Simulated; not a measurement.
# V_Si-H in SiO2 (P3_121), charge 0

Wanted: the geometry of V_Si-H at charge 0 in SiO2 (P3_121), and the states that it brings. We take a cell of 72 host atoms with 1 Si taken out and 1 H put in.

Program: an electronic-structure code. Level of theory: plane-wave PAW DFT, r2SCAN and HSE06; relaxation of a defect supercell. Results are calculated unless marked as measured.

### Step 1. The starting structure

The cell holds 72 atoms: 23 Si, 48 O and 1 H. Its edges and angles: a = 9.842 Å, b = 9.842 Å, c = 10.833 Å, α = 90.0°, β = 90.0°, γ = 120.0°. It derives from SiO2 (space group P3_121). Nearest the centre at fractional (0.266, 0.266, 0.500): H72 at 0.61 Å, O9 at 1.61 Å, O13 at 1.61 Å, O4 at 1.62 Å, O15 at 1.62 Å, Si11 at 3.06 Å, Si2 at 3.06 Å, Si29 at 3.06 Å.

As a file:

```xyz
72
Lattice="9.8422 0.0000 0.0000 -4.9211 8.5236 0.0000 0.0000 0.0000 10.8331" Properties=species:S:1:pos:R:3 pbc="T T T"
Si    1.3066    2.2631    0.0000
Si   -1.1539    1.9987    3.6110
Si    2.3079    0.0000    1.8055
O     0.3072    1.7610    4.2497
O     0.7818    3.6474    0.6387
O    -1.0891    3.1152    2.4442
O     1.3715    1.1466    1.1668
O     3.2424    0.6144    2.9723
O     2.7678    2.5008    4.7778
Si   -1.1539    1.9987    9.0276
Si    2.3079    0.0000    7.2220
O     0.3072    1.7610    9.6663
O     0.7818    3.6474    6.0552
O    -1.0891    3.1152    7.8608
O     1.3715    1.1466    6.5833
O     3.2424    0.6144    8.3889
O     2.7678    2.5008   10.1944
Si   -1.1539    6.5249    0.0000
Si   -3.6145    6.2605    3.6110
Si   -0.1527    4.2618    1.8055
O    -2.1533    6.0228    4.2497
O    -1.6787    7.9092    0.6387
O    -3.5496    7.3770    2.4442
O    -1.0891    5.4084    1.1668
O     0.7818    4.8762    2.9723
O     0.3072    6.7626    4.7778
Si   -1.1539    6.5249    5.4165
Si   -3.6145    6.2605    9.0276
Si   -0.1527    4.2618    7.2220
O    -2.1533    6.0228    9.6663
O    -1.6787    7.9092    6.0552
O    -3.5496    7.3770    7.8608
O    -1.0891    5.4084    6.5833
O     0.7818    4.8762    8.3889
O     0.3072    6.7626   10.1944
Si    6.2277    2.2631    0.0000
Si    3.7672    1.9987    3.6110
Si    7.2290    0.0000    1.8055
O     5.2283    1.7610    4.2497
O     5.7029    3.6474    0.6387
O     3.8320    3.1152    2.4442
O     6.2926    1.1466    1.1668
O     8.1635    0.6144    2.9723
O     7.6889    2.5008    4.7778
Si    6.2277    2.2631    5.4165
Si    3.7672    1.9987    9.0276
Si    7.2290    0.0000    7.2220
O     5.2283    1.7610    9.6663
O     5.7029    3.6474    6.0552
O     3.8320    3.1152    7.8608
O     6.2926    1.1466    6.5833
O     8.1635    0.6144    8.3889
O     7.6889    2.5008   10.1944
Si    3.7672    6.5249    0.0000
Si    1.3066    6.2605    3.6110
Si    4.7684    4.2618    1.8055
O     2.7678    6.0228    4.2497
O     3.2424    7.9092    0.6387
O     1.3715    7.3770    2.4442
O     3.8320    5.4084    1.1668
O     5.7029    4.8762    2.9723
O     5.2283    6.7626    4.7778
Si    3.7672    6.5249    5.4165
Si    1.3066    6.2605    9.0276
Si    4.7684    4.2618    7.2220
O     2.7678    6.0228    9.6663
O     3.2424    7.9092    6.0552
O     1.3715    7.3770    7.8608
O     3.8320    5.4084    6.5833
O     5.7029    4.8762    8.3889
O     5.2283    6.7626   10.1944
H     1.8617    2.3532    5.1734
```

Known beforehand: the electronic dielectric constant, (2.49, 2.49, 2.52), and the static one, (4.64, 4.64, 4.86), computed on the host (DFPT, PBEsol, on the r2SCAN cell), and a cell off the functional's own equilibrium shifts the ionic part.

The cell's shortest repeat is 9.8 Å.

The run is spin-polarised, with the moment locked to 1 μB.

### Step 2. Relaxing the atoms, r2SCAN

Each atom starts 0.05 Å or so off its site in a random direction. Forces are taken at one point at (¼, ¼, ¼). The electron count is odd, so at least one spin is unpaired; this run locks the moment at 1 μB.

Input file q0_M1.relax/input.yaml:

```yaml
crystal:
  lattice:
    - [4.92110207, 0.0, 0.0]
    - [-2.46055103, 4.2617994, 0.0]
    - [0.0, 0.0, 5.41653476]
  atoms:
    - { symbol: Si, position: [0.531029, 0.531029, 0.0] }
    - { symbol: Si, position: [0.0, 0.468971, 0.666667] }
    - { symbol: Si, position: [0.468971, 0.0, 0.333333] }
    - { symbol: O, position: [0.269038, 0.413213, 0.784584] }
    - { symbol: O, position: [0.586787, 0.855825, 0.117918] }
    - { symbol: O, position: [0.144175, 0.730962, 0.451251] }
    - { symbol: O, position: [0.413213, 0.269038, 0.215416] }
    - { symbol: O, position: [0.730962, 0.144175, 0.548749] }
    - { symbol: O, position: [0.855825, 0.586787, 0.882082] }
  supercell: [2, 2, 2]
  defects:
    - { vacancy: 9 }
    - { interstitial: { symbol: H, position: [0.327192, 0.276084, 0.477557] } }
basis:
  ecutwfc: 500
  xc_grid: 2
hamiltonian:
  xc: r2scan
  pseudopotentials: { kind: paw, paw: { folder: soft_1 } }
kpoints:
  mp_grid: { grid: [1, 1, 1], shift: [0.25, 0.25, 0.25] }
magnetization:
  spin_polarized: true
  initial_magnetization: 1
  spin_locking: { lock_magnetization: hard }
scf:
  occupations: { method: fixed }
  max_iter: 80
output:
  forces: true
  charged_corrections:
    epsilon: [2.49, 2.49, 2.52]
    static_epsilon: [4.64, 4.64, 4.86]
    defect_position: [0.265514, 0.265514, 0.5]
relax:
  f_tol: 0.02
  max_steps: 60
  random_displacement: { amplitude: 0.05, seed: 6450 }
checkpoint:
  write: "../q0_M1.relax.run"
  compress: false
  write_wavefunctions: true
  write_every: 100000
```

On the command line:

```bash
$ dft run input.yaml --threads 4 --pin off --max-ram 14131MiB --backend cpu --events-out ev --progress --plain --runs-dir out
```

Numbers of over 12 decimals in the logs are rounded to 6 here.

Log:

```text
[... repeated set-up lines and file paths are left out, and long positions are rounded to six places ...]
Warning: This run holds its total moment fixed (magnetization.spin_locking.lock_magnetization: hard) and mixes its density by anderson or broyden (scf.mixing.algorithm, typed or taken by auto). [...]
Engine: dft, aarch64-unknown-linux-gnu
Pseudopotentials: kind: paw
Pseudopotential: Si, paw, valence charge 4, recommended cutoff 500 eV (meta_gga), soft_1/Si.paw
Pseudopotential: O, paw, valence charge 6, recommended cutoff 500 eV (meta_gga), soft_1/O.paw
Pseudopotential: H, paw, valence charge 1, recommended cutoff 500 eV (meta_gga), soft_1/H.paw
Functional definition: r2SCAN
  parameter k0 = 0.174
  parameter k1 = 0.065
  parameter a1 = 4.9479
  exchange = r2scan_x(k0 = k0, k1 = k1, a1 = a1)
  correlation = r2scan_c
Crystal: 72 atoms, lattice volume = 908.797 Å³
Basis set: ecut = 500 eV, 23025 PW (Γ), exchange–correlation on 144×144×160 points (8 copies of the dense FFT grid, shifted against one another)
Bands: 263, of which v1, the nominal top of the filled ones, is band 191 counted from 1 (190 counted from 0)
Symmetry: 1 space group operations
k-points: 1
Non-local potential: Si, projectors of the file, l = 0: 2, l = 1: 2, l = 2: 1
Non-local potential: O, projectors of the file, l = 0: 2, l = 1: 2, l = 2: 1
Non-local potential: H, projectors of the file, l = 0: 2, l = 1: 1
PAW form: soft (Blöchl's): semilocal exchange-correlation on the pseudo side does not see the compensation charge
PAW frozen core: Si, regenerated for the run's functional (the file was generated under x = pbe(κ = 0.804, μ = 0.219515), c = pbe(β = 0.066725))
PAW frozen core: O, regenerated for the run's functional (the file was generated under x = pbe(κ = 0.804, μ = 0.219515), c = pbe(β = 0.066725))
PAW one-centre angular grid: Si, 302 points (default); XC on 160 Gauss nodes
PAW one-centre angular grid: O, 302 points (default); XC on 160 Gauss nodes
PAW one-centre angular grid: H, 302 points (default); XC on 160 Gauss nodes
Initial density: superposition of atomic densities (chi_scale 0.1, normalization cell, long waves kept (reshape's long-wave potential 0.24 eV rms))
Starting moments: Σ|m| = 1 μB on 72 of 72 sites
Initial wavefunctions: pseudopotential atomic-orbital guess
Functional: x = r2scan, c = r2scan; τ floored in thin density (d = 2e-4 eV/Å³)
SCF iter   1: F=—  HF=-42110.272059 eV  |F-HF|=—  |Δ(HF+E_count)|=         —  Δρ=7.11e-2 (↑6.66e-2 ↓7.11e-2)  dr2=1.65e2  dr2_τ=4.27e0  dr2_m=8.61e-1  M=1.000 μB ∫|m|=1.054 μB  β_m=1.20  ethr=3.10e-3  ⟨swp⟩=7.0  Hψ=1734  notcnv=0  defer=140
preconditioner: auto → Resta (q_TF=auto, 2.360 Å⁻¹)  ε∞=2.6  [insulator: Δε(μ)=0.021 eV  Ē_g=19.115 eV  n_scr=212 (ndim 8)  ℏωp=24.0 eV  f_vac=0.008  ε∞_Penn≈2.6]
spin=Collinear: Resta preconditioning applied to the charge; magnetization (m = ρ↑ − ρ↓) channel mixes plain (no charge-response kernel on spin).
SCF iter   2: F=—  HF=-42086.619940 eV  |F-HF|=—  |Δ(HF+E_count)|=    2.37e1  Δρ=4.93e-2 (↑3.64e-2 ↓4.93e-2)  dr2=6.60e1  dr2_τ=1.28e0  dr2_m=1.67e0  M=1.000 μB ∫|m|=1.357 μB  β_m=1.20  ethr=3.10e-3  ⟨swp⟩=3.0  Hψ=1128  notcnv=0  defer=141  κ⁻¹=1.0e0(r=1)
SCF iter   3: F=—  HF=-42082.027944 eV  |F-HF|=—  |Δ(HF+E_count)|=    4.59e0  Δρ=3.65e-2 (↑2.75e-2 ↓3.65e-2)  dr2=4.05e1  dr2_τ=5.39e-1  dr2_m=9.74e-1  M=1.000 μB ∫|m|=1.386 μB  β_m=1.20  ethr=3.10e-3  ⟨swp⟩=3.0  Hψ=890  notcnv=0  defer=141  κ⁻¹=3.3e-1(r=2)
SCF iter   4: F=—  HF=-42082.045392 eV  |F-HF|=—  |Δ(HF+E_count)|=   1.74e-2  Δρ=3.63e-2 (↑2.55e-2 ↓3.63e-2)  dr2=3.90e1  dr2_τ=6.99e-1  dr2_m=9.65e-1  M=1.000 μB ∫|m|=1.214 μB  β_m=1.20  ethr=3.10e-3  ⟨swp⟩=3.0  Hψ=839  notcnv=0  defer=140  κ⁻¹=1.5e-1(r=3)
SCF iter   5: F=—  HF=-42081.328134 eV  |F-HF|=—  |Δ(HF+E_count)|=   7.17e-1  Δρ=2.02e-2 (↑1.89e-2 ↓2.02e-2)  dr2=1.37e1  dr2_τ=1.52e-1  dr2_m=1.95e-1  M=1.000 μB ∫|m|=1.513 μB  β_m=1.20  ethr=3.10e-3  ⟨swp⟩=2.5  Hψ=696  notcnv=0  defer=141  κ⁻¹=3.0e-2(r=4)
SCF iter   6: F=—  HF=-42081.028028 eV  |F-HF|=—  |Δ(HF+E_count)|=   3.00e-1  Δρ=1.53e-2 (↑1.41e-2 ↓1.53e-2)  dr2=4.52e0  dr2_τ=7.74e-2  dr2_m=2.26e-1  M=1.000 μB ∫|m|=2.029 μB  β_m=1.20  ethr=3.10e-3  ⟨swp⟩=2.0  Hψ=545  notcnv=0  defer=141  κ⁻¹=5.2e-3(r=5)
SCF iter   7: F=—  HF=-42081.401438 eV  |F-HF|=—  |Δ(HF+E_count)|=   3.73e-1  Δρ=1.23e-2 (↑8.73e-3 ↓1.23e-2)  dr2=1.95e0  dr2_τ=4.40e-2  dr2_m=1.60e-1  M=1.000 μB ∫|m|=2.423 μB  β_m=1.20  ethr=1.19e-3  ⟨swp⟩=2.5  Hψ=688  notcnv=0  defer=141  κ⁻¹=3.6e-3(r=6)
SCF iter   8: F=—  HF=-42081.840256 eV  |F-HF|=—  |Δ(HF+E_count)|=   4.39e-1  Δρ=1.04e-2 (↑1.04e-2 ↓7.38e-3)  dr2=1.38e0  dr2_τ=2.78e-2  dr2_m=2.08e-1  M=1.000 μB ∫|m|=2.932 μB  β_m=1.20  ethr=5.12e-4  ⟨swp⟩=3.0  Hψ=839  notcnv=0  defer=141  κ⁻¹=1.2e-3(r=7)
SCF iter   9: F=—  HF=-42082.055101 eV  |F-HF|=—  |Δ(HF+E_count)|=   2.15e-1  Δρ=7.24e-3 (↑6.51e-3 ↓7.24e-3)  dr2=1.17e0  dr2_τ=1.21e-2  dr2_m=3.70e-2  M=1.000 μB ∫|m|=3.080 μB  β_m=1.20  ethr=3.63e-4  ⟨swp⟩=3.0  Hψ=694  notcnv=0  defer=141  κ⁻¹=8.3e-4(r=8)
SCF iter  10: F=—  HF=-42082.200270 eV  |F-HF|=—  |Δ(HF+E_count)|=   1.45e-1  Δρ=5.70e-3 (↑5.19e-3 ↓5.70e-3)  dr2=9.42e-1  dr2_τ=8.36e-3  dr2_m=2.42e-2  M=1.000 μB ∫|m|=3.142 μB  β_m=1.20  ethr=3.06e-4  ⟨swp⟩=3.0  Hψ=762  notcnv=0  defer=141  κ⁻¹=7.3e-4(r=8)
SCF iter  11: F=—  HF=-42082.279475 eV  |F-HF|=—  |Δ(HF+E_count)|=   7.92e-2  Δρ=4.59e-3 (↑4.59e-3 ↓4.54e-3)  dr2=6.54e-1  dr2_τ=5.54e-3  dr2_m=1.55e-2  M=1.000 μB ∫|m|=3.145 μB  β_m=1.20  ethr=2.47e-4  ⟨swp⟩=2.5  Hψ=760  notcnv=0  defer=141  κ⁻¹=1.8e-4(r=8)
SCF iter  12: F=—  HF=-42082.289880 eV  |F-HF|=—  |Δ(HF+E_count)|=   1.04e-2  Δρ=4.06e-3 (↑4.06e-3 ↓3.94e-3)  dr2=4.90e-1  dr2_τ=3.66e-3  dr2_m=1.03e-2  M=1.000 μB ∫|m|=3.151 μB  β_m=1.20  ethr=1.72e-4  ⟨swp⟩=2.5  Hψ=540  notcnv=0  defer=141  κ⁻¹=6.0e-5(r=8)
SCF iter  13: F=—  HF=-42082.279176 eV  |F-HF|=—  |Δ(HF+E_count)|=   1.07e-2  Δρ=2.66e-3 (↑2.59e-3 ↓2.66e-3)  dr2=2.29e-1  dr2_τ=1.63e-3  dr2_m=5.24e-3  M=1.000 μB ∫|m|=3.145 μB  β_m=1.20  ethr=1.29e-4  ⟨swp⟩=2.5  Hψ=712  notcnv=0  defer=141  κ⁻¹=2.4e-4(r=8)
SCF iter  14: F=—  HF=-42082.266411 eV  |F-HF|=—  |Δ(HF+E_count)|=   1.28e-2  Δρ=1.45e-3 (↑1.45e-3 ↓1.16e-3)  dr2=4.18e-2  dr2_τ=5.01e-4  dr2_m=5.62e-3  M=1.000 μB ∫|m|=3.170 μB  β_m=1.20  ethr=6.01e-5  ⟨swp⟩=3.5  Hψ=797  notcnv=0  defer=141  κ⁻¹=4.3e-4(r=8)
SCF iter  15: F=—  HF=-42082.273864 eV  |F-HF|=—  |Δ(HF+E_count)|=   7.45e-3  Δρ=1.70e-3 (↑1.70e-3 ↓6.76e-4)  dr2=3.64e-2  dr2_τ=5.73e-4  dr2_m=5.25e-3  M=1.000 μB ∫|m|=3.152 μB  β_m=1.20  ethr=1.10e-5  ⟨swp⟩=3.5  Hψ=810  notcnv=0  defer=141  κ⁻¹=1.1e-3(r=8)
[...]
relax step   8: F+E_penalty+E_count = -42085.99198783 eV  Δ(F+E_penalty+E_count) = +9.105e-3 eV  max|allowed force component| = 5.367e-1 eV/Å  Δτ_max = 0.2000 Å  (12 SCF iters, dr2 threshold 4.68e-6 eV, rejected (line search))
relax step   9: F+E_penalty+E_count = -42086.02453768 eV  Δ(F+E_penalty+E_count) = -2.345e-2 eV  max|allowed force component| = 2.380e-1 eV/Å  Δτ_max = 0.0975 Å  (16 SCF iters, accepted)
relax step  10: F+E_penalty+E_count = -42086.02765753 eV  Δ(F+E_penalty+E_count) = -3.120e-3 eV  max|allowed force component| = 9.955e-2 eV/Å  Δτ_max = 0.0457 Å  (9 SCF iters, dr2 threshold 5.45e-6 eV, accepted)
relax step  11: F+E_penalty+E_count = -42086.02942965 eV  Δ(F+E_penalty+E_count) = -1.772e-3 eV  max|allowed force component| = 2.757e-2 eV/Å  Δτ_max = 0.0296 Å  (10 SCF iters, dr2 threshold 1.73e-6 eV, accepted)
relax step  12: F+E_penalty+E_count = -42086.03055694 eV  Δ(F+E_penalty+E_count) = -1.127e-3 eV  max|allowed force component| = 8.603e-2 eV/Å  Δτ_max = 0.0484 Å  (15 SCF iters, accepted)
relax step  13: F+E_penalty+E_count = -42086.03072751 eV  Δ(F+E_penalty+E_count) = -1.706e-4 eV  max|allowed force component| = 1.908e-2 eV/Å  Δτ_max = 0.0044 Å  (6 SCF iters, dr2 threshold 5.68e-7 eV, accepted)
iter 1 solved again at ethr=7.99e-11 eV; its pass at ethr=3.10e-3 eV (dr2=3.05e-7 eV) is discarded
SCF iter   1: F=—  HF=-42086.030727 eV  |F-HF|=—  |Δ(HF+E_count)|=         —  Δρ=5.26e-6 (↑3.67e-6 ↓5.26e-6)  dr2=3.05e-7  dr2_τ=4.03e-9  dr2_m=1.06e-8  M=1.000 μB ∫|m|=3.204 μB  β_m=1.20  ethr=7.99e-11  ⟨swp⟩=1.0  Hψ=1198  notcnv=0  defer=134
SCF iter   2: F=—  HF=-42086.030727 eV  |F-HF|=—  |Δ(HF+E_count)|=   6.74e-8  Δρ=4.50e-6 (↑3.12e-6 ↓4.50e-6)  dr2=2.21e-7  dr2_τ=1.84e-9  dr2_m=5.67e-9  M=1.000 μB ∫|m|=3.204 μB  β_m=1.20  ethr=7.99e-11  ⟨swp⟩=2.0  Hψ=588  notcnv=0  defer=134  κ⁻¹=1.0e0(r=1)
SCF iter   3: F=—  HF=-42086.030728 eV  |F-HF|=—  |Δ(HF+E_count)|=   1.39e-7  Δρ=3.41e-6 (↑2.08e-6 ↓3.41e-6)  dr2=1.08e-7  dr2_τ=6.89e-10  dr2_m=4.21e-9  M=1.000 μB ∫|m|=3.204 μB  β_m=1.20  ethr=5.81e-11  ⟨swp⟩=2.0  Hψ=723  notcnv=0  defer=134  κ⁻¹=6.6e-2(r=2)
SCF iter   4: F=-42086.030728 eV  HF=-42086.030728 eV  |F-HF|=2.29e-8  |Δ(HF+E_count)|=   7.74e-8  Δρ=2.88e-6 (↑1.80e-6 ↓2.88e-6)  dr2=7.69e-8  dr2_τ=3.91e-10  dr2_m=2.79e-9  M=1.000 μB ∫|m|=3.204 μB  ethr=2.62e-11  ⟨swp⟩=4.5  Hψ=1357  notcnv=0
SCF 14 converged in 4 iterations: F = -42086.030728 eV  dr2 = 7.69e-8
relax step  14: F+E_penalty+E_count = -42086.03072772 eV  Δ(F+E_penalty+E_count) = -2.088e-7 eV  max|allowed force component| = 1.900e-2 eV/Å  Δτ_max = 0.0000 Å  (4 SCF iters, accepted)
NSCF: frozen V_eff on 1 k-points
the band table was solved once a step of the walk had ended and its energy, with any forces and stress, was formed, with the checks that follow a solve (2890 applications of the Hamiltonian). They found nothing against the state; [...]
iter 1 solved again at ethr=2.02e-11 eV; its pass at ethr=3.10e-3 eV (dr2=7.70e-8 eV) is discarded
SCF iter   1: F=—  HF=-42086.030728 eV  |F-HF|=—  |Δ(HF+E_count)|=         —  Δρ=2.88e-6 (↑1.80e-6 ↓2.88e-6)  dr2=7.69e-8  dr2_τ=3.91e-10  dr2_m=2.79e-9  M=1.000 μB ∫|m|=3.204 μB  β_m=1.20  ethr=2.02e-11  ⟨swp⟩=1.0  Hψ=1464  notcnv=0
SCF iter   2: F=-42086.030728 eV  HF=-42086.030728 eV  |F-HF|=2.13e-8  |Δ(HF+E_count)|=   1.75e-8  Δρ=2.69e-6 (↑1.67e-6 ↓2.69e-6)  dr2=6.66e-8  dr2_τ=3.04e-10  dr2_m=2.45e-9  M=1.000 μB ∫|m|=3.204 μB  ethr=2.02e-11  ⟨swp⟩=3.5  Hψ=1194  notcnv=0
SCF 15 converged in 2 iterations: F = -42086.030728 eV  dr2 = 6.66e-8
NSCF: frozen V_eff on 1 k-points
the band table was solved once a step of the walk had ended and its energy, with any forces and stress, was formed, with the checks that follow a solve (1839 applications of the Hamiltonian). They found nothing against the state; [...]
SCF converged after 2 iterations
Stability not checked: this state was not tested for a lower state beside it, because the mixer in use, unlike msr1, does not test its closes by its own steps (another_mixer; see scf.mixing.algorithm and scf.lower_state_search)
Magnetization: 1.0000 μB (191.0000 up, 190.0000 down)
Absolute magnetization: 3.2019 μB (∫|ρ↑−ρ↓|, with the PAW one-centre terms)
Spin contamination: 1.0104 ħ² per cell (⟨S²⟩ above its minimum at these occupations)
Per-site moments (μB) at R_I (Å): [(9.826988643826743e-6, 0.664135), (0.00396262, 0.663677), (1.5262707989444815e-5, 0.665432), [... 69 left out ...]
Free energy (F): -42086.030728 eV
Harris-Foulkes:  -42086.030728 eV  (|F-HF|=2.13e-8)
Internal energy: -42086.030728 eV  (E = F + TS)
E sigma→0 (E₀):  -42086.030728 eV
Fermi energy:    2.100985 (↑ 1.899917, ↓ 2.100985) eV
--- Per-component energies (eV) ---
  E_band       = -2003.081505
  E_kinetic    = 9346.694651
  E_local      = -23386.945598  (includes V_loc(G=0)·N_el)
  E_nonlocal   = 2973.657691
  E_hartree    = 8556.230123
  E_xc         = -4670.270342
  E_vxc        = -6173.480768  (∫ρ·V_xc dr)
  E_paw        = -19881.893720  (= ΣΔE_a)
  E_vpaw       = -2262.779507  (= ΣTr[D̂ρ^β])
  E_aug_tail   = 0.013518  (compensation charges beyond the density's cutoff)
  E_vtau       = 387.298231  (kinetic-family band-sum trace: ∫τ·v_τ [+ j·A + Jᵃ·Aᵃ] dr)
  E_ewald      = -15020.225916
  E_core_change = -3.291135  (= ΣΔE_core)
  E_smearing   = -0.000000  (= −TS)
  E_closure    = -0.000000  (closes the sum)
  Σ components = -42086.030728   (vs F -42086.030728, Δ=0.00e0)
--- Forces (eV/Å), atoms counted from 1 ---
  atom   1  Si    -0.00113065    -0.00007163     0.00136509
  atom   2  Si     0.00213733     0.00103105    -0.00190565
  [... 1 atom left out ...]
  atom   4  O     -0.00152750     0.00023871    -0.00020727
  [... 4 atoms left out ...]
  atom   9  O     -0.01120349     0.00224100     0.00172374
  [... 1 atom left out ...]
  atom  11  Si     0.00061392    -0.00088580     0.00130198
  [... 1 atom left out ...]
  atom  13  O     -0.00638679     0.00429346     0.00050089
  [... 1 atom left out ...]
  atom  15  O      0.00133312    -0.00033493     0.00017228
  [... 13 atoms left out ...]
  atom  29  Si     0.00276667     0.00232341     0.00085853
  [... 7 atoms left out ...]
  atom  37  Si    -0.00042980     0.00076720    -0.00259662
  [... 6 atoms left out ...]
  atom  44  O     -0.00061184     0.00138306     0.00133177
  [... 27 atoms left out ...]
  atom  72  H      0.01899309    -0.00656902    -0.00296620
  max |Σ_I F_I| component: 2.16e-3 eV/Å
--- Band table (eV) ---
  k-point 0 ↑: bands = ["-18.4254", "-18.2883", "-18.2360", "-18.2013", [... 255 left out ...] "14.7371", "14.7847", "14.8439", "14.8602"]
  k-point 0 ↓: bands = ["-18.4169", "-18.2954", "-18.2272", "-18.1868", [... 255 left out ...] "14.7353", "14.8174", "14.8546", "14.8754"]
--- Relaxed structure (14 steps of the walk, 13 accepted, 0 SCFs on fresh bases) ---
  F+E_penalty+E_count = -42086.03072772 eV   max|allowed force component| = 1.900e-2 eV/Å
  atoms:
    - { symbol: Si, position: [0.265821, 0.267129, 0.001069] }
    - { symbol: Si, position: [-0.002104, 0.234513, 0.330255] }
    [... 1 atom left out ...]
    - { symbol: O, position: [0.150563, 0.219104, 0.373136] }
    [... 4 atoms left out ...]
    - { symbol: O, position: [0.450553, 0.284140, 0.462058] }
    [... 1 atom left out ...]
    - { symbol: Si, position: [0.227761, -0.002054, 0.664287] }
    [... 1 atom left out ...]
    - { symbol: O, position: [0.313085, 0.445831, 0.565021] }
    [... 1 atom left out ...]
    - { symbol: O, position: [0.167839, 0.116517, 0.610761] }
    [... 13 atoms left out ...]
    - { symbol: Si, position: [0.230977, 0.504226, 0.669896] }
    [... 7 atoms left out ...]
    - { symbol: Si, position: [0.504321, 0.231508, 0.339264] }
    [... 6 atoms left out ...]
    - { symbol: O, position: [0.935582, 0.291820, 0.445395] }
    [... 27 atoms left out ...]
    - { symbol: H, position: [0.371282, 0.314884, 0.462346] }
```

It took 13 min on 4 threads of Arm Neoverse V2, shared host; peak memory 3.6 GiB.

Step by step:

```tsv
step	energy less that of the first step (eV)	largest force component (eV/Å)
1	0.0000	5.6960
2	-2.0033	3.7722
3	-3.4436	1.2381
4	-3.6063	0.6776
5	-3.6499	0.3321
6	-3.6845	0.7110
7	-3.7013	0.2206
8	-3.6922	0.5367
9	-3.7248	0.2380
10	-3.7279	0.0995
11	-3.7297	0.0276
12	-3.7308	0.0860
13	-3.7310	0.0191
14	-3.7310	0.0190
```

Relaxation step 8 was tried and not accepted.

The atoms that moved most (Å, from the sites as typed, ahead of the random displacement, the mean shift of all atoms taken out):

```tsv
atom	dx	dy	dz	length
H72	0.245	0.332	-0.166	0.444
O9	0.270	-0.078	0.227	0.361
O15	-0.291	-0.152	0.032	0.330
O4	0.098	0.108	-0.208	0.254
O13	0.108	0.154	0.065	0.199
O39	0.124	-0.017	-0.069	0.143
O44	0.085	-0.012	0.046	0.098
O16	-0.050	0.044	-0.071	0.098
```

The largest force component ends at 0.0190 eV/Å, within the tolerance of 0.02 eV/Å. The energy fell by 3.73 eV, counted from the randomly displaced start.

The atoms nearest to the centre after the run:

```tsv
atom	distance (Å)
H72	0.990
O4	1.691
O13	1.742
O15	1.762
O9	1.785
Si11	3.043
Si37	3.075
Si2	3.100
Si29	3.134
```

Neighbours of the added atoms: H72: O9 0.97, O13 1.99, O4 2.12 Å.

(Continued in part 2 of 2.)

[Logs are printed without paths, hosts, clocks, repeated set-up lines and the standing remarks that a program may print on its own settings, such as how far it seeks lower states.]

[Hosts, paths, dates, database ids (printed as entryN), source tags and the programs' standing remarks are cut or masked in the printed files.]

[A defect's name tells the site on which it was built; relaxed atoms can leave that site.]

[For some hosts the program warned that the k-mesh of the response run may be too coarse for force constants and the static dielectric constant; such warnings are not shown here.]
